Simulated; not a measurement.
# Angle-resolved view of bilayer Lu2CCl2, part 3 of 4

How far below the vacuum do the levels of bilayer Lu2CCl2 lie, and where along the normal do they sit?

DFT, PBEsol, plane-wave PAW, default files, scalar-relativistic (the session's first sound run).

So far, ionisation potential, upper face (eV): step 3 (relaxation) 5.65.

## 4. Layer-resolved bands, DOS and potential (continued)

Table of broadened DOS, unweighted empty DOS by E, zero at the valence-band maximum; read off at these points:

E (eV), broadened DOS, unweighted empty DOS (states/eV/cell) and a bar:
```
    -0.95       0.00 
    -0.75       0.00 
    -0.55       0.00 
    -0.45       0.00 
    -0.25       0.00 
    -0.05       0.00 
     0.15       0.00 
     0.25       0.01 
     0.45       0.05 
     0.65       0.23 ##
     0.85       0.59 #####
     0.95       0.82 #######
     1.15       1.33 ############
     1.35       1.61 ##############
     1.55       1.62 ##############
     1.65       1.67 ###############
     1.85       1.98 ##################
     2.05       2.33 #####################
     2.15       2.41 ######################
     2.25       2.36 #####################
     2.35       2.17 ###################
     2.55       1.78 ################
     2.75       1.93 #################
     2.95       2.33 #####################
     3.05       2.50 ######################
     3.25       2.68 ########################
     3.45       2.67 ########################
     3.65       2.92 ##########################
     3.75       3.15 ############################
     3.95       3.36 ##############################
     4.15       3.34 ##############################
```

Recipe: projected DOS times atomic cross section and asymmetry factor (linear light, 0° from the polarisation), occupied states only, Fermi edge at 20 K, a Lorentzian width of 0.05 eV growing by 0 eV per eV of binding energy, and a resolution of 0.15 eV. Each atom is damped by exp[−depth/(λ cos θ)], θ = 60° from the normal, λ from the universal curve. Curves are cut 10 eV under the photon energy, above any shell that the free atom's threshold puts out of reach, or at the lower edge of the window: 11.2 eV at 21.2 eV, 27.6 eV at 100 eV, 27.6 eV at 1486.7 eV, 27.6 eV at 5414.7 eV and 27.6 eV at 8047.8 eV. A star in tables and legends marks shells that hold the states left over by the projection (0.2 % of the filled ones), a stand-in for orbitals that the files don't project on. Matrix elements of the solid and inelastic losses aren't modelled, nor non-dipole terms, which matter above 3 keV.

Share of each shell in the spectrum's area (%), by photon energy:

```tsv
shell	21.2 eV	100 eV	1486.7 eV	5414.7 eV	8047.8 eV
Cl 3s	0.0	7.4	3.0	6.4	6.7
Cl 3p	66.0	19.5	2.0	1.0	0.6
Lu 5p	0.0	5.7	14.4	62.4	75.3
Lu 5d	13.7	1.3	1.5	2.7	2.3
Lu 4f	3.4	61.9	78.7	26.6	14.1
C 2s	1.5	2.1	0.3	0.3	0.2
C 2p	15.3	2.0	0.0	0.0	0.0
```

Regions along c: top from 20.1 to 26.4 Å, middle from 12.8 to 17.4 Å.

States with weight above 0.08 nearest the zero at K of the zone, within the window kept, -5.4 to 5.0 eV (levels that the program groups as degenerate share a row):

```tsv
E (eV)	weight, total	weight, top	weight, middle
-3.36	2.00	0.83	0.00
-3.36	2.00	0.83	0.01
-3.36	1.00	0.01	0.04
-3.27	1.00	0.47	0.00
-3.27	1.00	0.47	0.01
-3.27	2.00	0.04	0.35
-1.46	1.00	0.10	0.06
-1.43	2.00	0.15	0.05
-1.41	1.00	0.10	0.07
-0.40	2.00	0.33	0.05
```

States with weight above 0.08 nearest the zero at Γ of the zone, within the window kept, -5.4 to 5.0 eV (levels that the program groups as degenerate share a row):

```tsv
E (eV)	weight, total	weight, top	weight, middle
-3.10	1.00	0.23	0.07
-3.01	2.00	0.29	0.84
-2.95	2.00	0.43	0.69
-2.91	1.00	0.25	0.17
-2.70	2.00	0.67	0.41
-2.66	2.00	0.53	0.64
-1.15	1.00	0.21	0.13
-0.81	1.00	0.18	0.22
-0.02	2.00	0.23	0.14
0.00	2.00	0.23	0.15
```

The largest force component on a free atom is 0.092 eV/Å. The relaxation held a dispersion term that this run leaves out, so the two needn't agree; the term doesn't enter the levels.

## 5. With spin–orbit coupling

This step: DFT, PBEsol, plane-wave PAW, default files, with spin-orbit coupling.

Spin–orbit coupling splits and shifts levels of heavy atoms, so the bands are solved again with spinors.

Input file input.yaml:

```yaml
crystal:
  lattice:
    - [3.5868221292, -3.0e-10, 0.0]
    - [-1.7934110644, 3.1062790829, 0.0]
    - [0.0, 0.0, 30.1680408397]
  atoms:
    - { symbol: Cl, position: [0.6666666667, 0.3333333333, 0.7423063542] }
    - { symbol: Lu, position: [0.3333333333, 0.6666666667, 0.6861254923] }
    - { symbol: C, position: [1.0, 1.0, 0.6439349426] }
    - { symbol: Lu, position: [0.6666666667, 0.3333333333, 0.6017583338] }
    - { symbol: Cl, position: [0.3333333333, 0.6666666667, 0.5459992987] }
    - { symbol: Cl, position: [0.0, 0.0, 0.4540007013] }
    - { symbol: Lu, position: [0.6666666667, 0.3333333333, 0.3982416662] }
    - { symbol: C, position: [0.3333333333, 0.6666666667, 0.3560650574] }
    - { symbol: Lu, position: [0.0, 0.0, 0.3138745077] }
    - { symbol: Cl, position: [0.6666666667, 0.3333333333, 0.2576936458] }
kpoints:
  mp_grid: { grid: [12, 12, 1] }
  band_path:
    path:
      - [0.3333333333333, 0.3333333333333, 0.0]
      - [0.0, 0.0, 0.0]
      - [0.5, 0.0, 0.0]
      - [0.3333333333333, 0.3333333333333, 0.0]
    npoints: 20
scf:
  occupations: { method: fermi_dirac, width: 0.02 }
  n_extra_bands: 24
hamiltonian:
  xc: pbesol
  pseudopotentials: { kind: paw_fr }
output:
  forces: true
  write_potential: true
  volumetric_format: []
  fatbands: true
magnetization:
  noncollinear: true
  spin_orbit: true
```

The run is started by

```bash
> dft run input.yaml --threads 4 --pin off --max-ram 14336MiB --backend cpu --events-out ev --progress --plain --runs-dir out
```

Numbers of over 12 decimals in the logs are rounded to 6 here.

The log of the run:

```text
[...]
non-collinear run that drives no moment, with spin-orbit: no starting moment large enough to seed its density (crystal.atoms[].spin), no starting occupations that ask for one, no magnetisation constraint and no magnetic field, so the semilocal B_xc is pinned to zero
Crystal: 10 atoms, lattice volume = 336.122 Å³
Basis set: ecut = 420 eV, 6467 PW (Γ), exchange–correlation on 48×48×432 points (8 copies of the dense FFT grid, shifted against one another)
Bands: 160, of which v1, the nominal top of the filled ones, is band 136 counted from 1 (135 counted from 0)
Symmetry: 12 space group operations + 12 with time reversal
[...]
k-points: 19 of 144
Projection manifold: j_resolved (fully-relativistic pseudo-atomic orbitals)
[...]
SCF iter   1: F=—  HF=-63273.111229 eV  |F-HF|=—  |Δ(HF+E_count)|=         —  Δρ=6.58e-2  dr2=3.49e1  dr2_m=0.00e0 (ungated)  ethr=3.10e-3  |M|=0.00e0 ∫|m|=0.00e0 μB  |m|>n=0.0e0 m-floor=0.0e0 τ_xc=0.0e0  β_m=0.30  ⟨swp⟩=7.2  Hψ=8238  notcnv=0  defer=76
[...]
spin=Noncollinear: Resta preconditioning applied to the charge; magnetization (m_x, m_y, m_z) channels mix plain (no charge-response kernel on spin).
SCF iter   2: F=—  HF=-63266.949593 eV  |F-HF|=—  |Δ(HF+E_count)|=    6.16e0  Δρ=2.70e-2  dr2=7.02e0  dr2_m=0.00e0 (ungated)  ethr=3.10e-3  |M|=0.00e0 ∫|m|=0.00e0 μB  |m|>n=0.0e0 m-floor=0.0e0 τ_xc=0.0e0  β_m=0.40  ⟨swp⟩=4.3  Hψ=3237  notcnv=0  defer=340
[...]
SCF iter  12: F=-63265.331595 eV  HF=-63265.331595 eV  |F-HF|=1.09e-7  |Δ(HF+E_count)|=   4.84e-8  Δρ=3.64e-6  dr2=8.86e-8  dr2_m=0.00e0 (ungated)  ethr=7.35e-11  |M|=0.00e0 ∫|m|=0.00e0 μB  |m|>n=0.0e0 m-floor=0.0e0 τ_xc=0.0e0  ⟨swp⟩=27.7  Hψ=21828  notcnv=0
SCF 1 converged in 12 iterations: F = -63265.331595 eV  dr2 = 8.86e-8
[...]
SCF converged after 12 iterations
Magnetization: |M| = 0.0000 μB,  M = (+0.0000, +0.0000, +0.0000) μB
Absolute magnetization: 0.0000 μB (∫|m|)
  site 0: m = (+0.0000, +0.0000, +0.0000) μB, |m| = 0.0000 μB  (R = 1.10 Å)
  site 1: m = (+0.0000, +0.0000, +0.0000) μB, |m| = 0.0000 μB  (R = 1.00 Å)
  site 2: m = (+0.0000, +0.0000, +0.0000) μB, |m| = 0.0000 μB  (R = 1.00 Å)
  site 3: m = (+0.0000, +0.0000, +0.0000) μB, |m| = 0.0000 μB  (R = 1.00 Å)
  site 4: m = (+0.0000, +0.0000, +0.0000) μB, |m| = 0.0000 μB  (R = 1.10 Å)
  site 5: m = (+0.0000, +0.0000, +0.0000) μB, |m| = 0.0000 μB  (R = 1.10 Å)
  site 6: m = (+0.0000, +0.0000, +0.0000) μB, |m| = 0.0000 μB  (R = 1.00 Å)
  site 7: m = (+0.0000, +0.0000, +0.0000) μB, |m| = 0.0000 μB  (R = 1.00 Å)
  site 8: m = (+0.0000, +0.0000, +0.0000) μB, |m| = 0.0000 μB  (R = 1.00 Å)
  site 9: m = (+0.0000, +0.0000, +0.0000) μB, |m| = 0.0000 μB  (R = 1.10 Å)
Free energy (F): -63265.331595 eV
[...]
Internal energy: -63265.331595 eV  (E = F + TS)
E sigma→0 (E₀):  -63265.331595 eV
Fermi energy:    4.047520 eV
[...]
--- Forces (eV/Å), atoms counted from 1 ---
  atom   1  Cl    -0.00000000    -0.00000000     0.03886236
  atom   2  Lu     0.00000000     0.00000000     0.06725873
  atom   3  C      0.00000000    -0.00000000     0.00757963
  atom   4  Lu    -0.00000000    -0.00000000     0.02737406
  atom   5  Cl     0.00000000     0.00000000     0.02786546
  atom   6  Cl    -0.00000000    -0.00000000    -0.02786546
  atom   7  Lu     0.00000000     0.00000000    -0.02737406
  atom   8  C     -0.00000000     0.00000000    -0.00757963
  atom   9  Lu    -0.00000000    -0.00000000    -0.06725873
  atom  10  Cl     0.00000000     0.00000000    -0.03886236
  max |Σ_I F_I| component: 2.78e-17 eV/Å
--- Band table (eV; the first three rows and the last of 19) ---
  k-point 0: bands = [... 132 lower, 3.6171, 3.6171, 3.6316, 3.6316, 6.7168, 6.7168, 6.7294, 6.7294, ... 20 higher]
  k-point 1: bands = [... 132 lower, 3.5606, 3.5606, 3.5833, 3.5833, 6.4664, 6.4664, 6.4820, 6.4820, ... 20 higher]
  k-point 2: bands = [... 132 lower, 3.4843, 3.4843, 3.5044, 3.5044, 5.9279, 5.9279, 5.9446, 5.9446, ... 20 higher]
  k-point 18: bands = [... 132 lower, 3.2221, 3.2221, 3.2228, 3.2228, 7.2384, 7.2384, 7.2412, 7.2412, ... 20 higher]
```

It took 14 min on 4 threads of Arm Neoverse V1, shared host; peak memory 4.7 GiB; 55 min of CPU time.

Numbers from this step:

- free energy: -63265.3316 eV
- Fermi energy: 4.048 eV
- gap on the k-mesh: 0.8470 eV
- gap on the path: 0.847 eV
- least direct gap on the path: 0.9573 eV
- valence top on path: 0 eV
- ionisation potential, upper face: 5.636 eV
- upper vacuum level less the lowest empty level (Kohn–Sham affinity): 4.789 eV
- ionisation potential, lower face: 5.636 eV

The electronic bands at the labelled points (eV, zero at the valence-band maximum; v1 is the highest filled band, c1 the lowest empty one):

```tsv
point	v4	v3	v2	v1	c1	c2	c3	c4
K	-0.41	-0.41	-0.41	-0.41	3.61	3.61	3.61	3.61
halfway	-0.49	-0.49	-0.49	-0.49	2.33	2.33	2.43	2.43
Γ	-0.01	-0.01	0.00	0.00	3.08	3.08	3.10	3.10
halfway	-0.18	-0.18	-0.17	-0.17	1.73	1.73	1.74	1.74
M	-0.13	-0.13	-0.11	-0.11	0.85	0.85	0.85	0.85
halfway	-0.46	-0.46	-0.45	-0.45	1.91	1.91	1.96	1.96
K	-0.41	-0.41	-0.41	-0.41	3.61	3.61	3.61	3.61
```

Side by side:

```tsv
quantity	this run	base run	difference
ionisation potential, upper face (eV)	5.6362	5.6591	-0.0229
upper vacuum level less the lowest empty level (Kohn–Sham affinity) (eV)	4.7891	4.7926	-0.00350
gap on the k-mesh (eV)	0.84704	0.86657	-0.0195
```

The path shows an indirect gap of 0.85 eV (valence top at Γ, conduction bottom at M). The least direct gap is 0.96 eV.

## 6. Spin texture

Spinor states on a small grid round the zone centre. With an inversion centre and no moments every level is a pair of opposite spins, so no net spin is expected.

input.yaml, as its differences from that of step 5:

```diff
@@ -20,7 +20,12 @@
     path:
-      - [0.3333333333333, 0.3333333333333, 0.0]
-      - [0.0, 0.0, 0.0]
-      - [0.5, 0.0, 0.0]
-      - [0.3333333333333, 0.3333333333333, 0.0]
-    npoints: 20
+      - [-0.0856291, -0.0313424, 0.0]
+      - [-0.0642218, -0.042046, 0.0]
+      - [-0.0428145, -0.0527497, 0.0]
+      - [-0.0214073, -0.0634533, 0.0]
+      - [0.0, -0.074157, 0.0]
+      - [0.0214073, -0.0848606, 0.0]
+      # [... 73 more points ...]
+      - [0.0642218, 0.042046, 0.0]
+      - [0.0856291, 0.0313424, 0.0]
+    npoints: 1
 scf:
```

The log of the run:

```text
[...]
Crystal: 10 atoms, lattice volume = 336.122 Å³
Basis set: ecut = 420 eV, 6467 PW (Γ), exchange–correlation on 48×48×432 points (8 copies of the dense FFT grid, shifted against one another)
Bands: 160, of which v1, the nominal top of the filled ones, is band 136 counted from 1 (135 counted from 0)
Symmetry: 12 space group operations + 12 with time reversal
[...]
k-points: 19 of 144
Projection manifold: j_resolved (fully-relativistic pseudo-atomic orbitals)
[...]
SCF iter   1: F=—  HF=-63273.111229 eV  |F-HF|=—  |Δ(HF+E_count)|=         —  Δρ=6.58e-2  dr2=3.49e1  dr2_m=0.00e0 (ungated)  ethr=3.10e-3  |M|=0.00e0 ∫|m|=0.00e0 μB  |m|>n=0.0e0 m-floor=0.0e0 τ_xc=0.0e0  β_m=0.30  ⟨swp⟩=7.2  Hψ=8238  notcnv=0  defer=76
[...]
SCF iter  12: F=-63265.331595 eV  HF=-63265.331595 eV  |F-HF|=1.09e-7  |Δ(HF+E_count)|=   4.84e-8  Δρ=3.64e-6  dr2=8.86e-8  dr2_m=0.00e0 (ungated)  ethr=7.35e-11  |M|=0.00e0 ∫|m|=0.00e0 μB  |m|>n=0.0e0 m-floor=0.0e0 τ_xc=0.0e0  ⟨swp⟩=27.7  Hψ=21828  notcnv=0
SCF 1 converged in 12 iterations: F = -63265.331595 eV  dr2 = 8.86e-8
[...]
SCF converged after 12 iterations
Magnetization: |M| = 0.0000 μB,  M = (+0.0000, +0.0000, +0.0000) μB
Absolute magnetization: 0.0000 μB (∫|m|)
  site 0: m = (+0.0000, +0.0000, +0.0000) μB, |m| = 0.0000 μB  (R = 1.10 Å)
  site 1: m = (+0.0000, +0.0000, +0.0000) μB, |m| = 0.0000 μB  (R = 1.00 Å)
  site 2: m = (+0.0000, +0.0000, +0.0000) μB, |m| = 0.0000 μB  (R = 1.00 Å)
  site 3: m = (+0.0000, +0.0000, +0.0000) μB, |m| = 0.0000 μB  (R = 1.00 Å)
  site 4: m = (+0.0000, +0.0000, +0.0000) μB, |m| = 0.0000 μB  (R = 1.10 Å)
  site 5: m = (+0.0000, +0.0000, +0.0000) μB, |m| = 0.0000 μB  (R = 1.10 Å)
  site 6: m = (+0.0000, +0.0000, +0.0000) μB, |m| = 0.0000 μB  (R = 1.00 Å)
  site 7: m = (+0.0000, +0.0000, +0.0000) μB, |m| = 0.0000 μB  (R = 1.00 Å)
  site 8: m = (+0.0000, +0.0000, +0.0000) μB, |m| = 0.0000 μB  (R = 1.00 Å)
  site 9: m = (+0.0000, +0.0000, +0.0000) μB, |m| = 0.0000 μB  (R = 1.10 Å)
Free energy (F): -63265.331595 eV
[...]
Internal energy: -63265.331595 eV  (E = F + TS)
E sigma→0 (E₀):  -63265.331595 eV
Fermi energy:    4.047520 eV
[...]
--- Forces (eV/Å), atoms counted from 1 ---
  atom   1  Cl    -0.00000000    -0.00000000     0.03886236
  atom   2  Lu     0.00000000     0.00000000     0.06725873
  atom   3  C      0.00000000    -0.00000000     0.00757963
  atom   4  Lu    -0.00000000    -0.00000000     0.02737406
  atom   5  Cl     0.00000000     0.00000000     0.02786546
  atom   6  Cl    -0.00000000    -0.00000000    -0.02786546
  atom   7  Lu     0.00000000     0.00000000    -0.02737406
  atom   8  C     -0.00000000     0.00000000    -0.00757963
  atom   9  Lu    -0.00000000    -0.00000000    -0.06725873
  atom  10  Cl     0.00000000     0.00000000    -0.03886236
  max |Σ_I F_I| component: 2.78e-17 eV/Å
--- Band table (eV; the first three rows and the last of 19) ---
  k-point 0: bands = [... 132 lower, 3.6171, 3.6171, 3.6316, 3.6316, 6.7168, 6.7168, 6.7294, 6.7294, ... 20 higher]
  k-point 1: bands = [... 132 lower, 3.5606, 3.5606, 3.5833, 3.5833, 6.4664, 6.4664, 6.4820, 6.4820, ... 20 higher]
  k-point 2: bands = [... 132 lower, 3.4843, 3.4843, 3.5044, 3.5044, 5.9279, 5.9279, 5.9446, 5.9446, ... 20 higher]
  k-point 18: bands = [... 132 lower, 3.2221, 3.2221, 3.2228, 3.2228, 7.2384, 7.2384, 7.2412, 7.2412, ... 20 higher]
```

Run time: 18 min. Hardware: 4 threads; peak memory 5.3 GiB.

The spin that the program lists for each member of a degenerate pair is arbitrary, and the pair's sum vanishes, so no texture is drawn.

[end of part 3 of 4]

[Logs are printed without paths, hosts, clocks, repeated set-up lines and the standing remarks that a program may print on its own settings, such as how far it seeks lower states.]

[Hosts, paths, dates, database ids (printed as entryN), source tags and the programs' standing remarks are cut or masked in the printed files.]

[Maps of the electrostatic potential energy from the program leave out the sawtooth potential of an applied field or a dipole correction, so their vacuum need not be flat; work functions include it.]
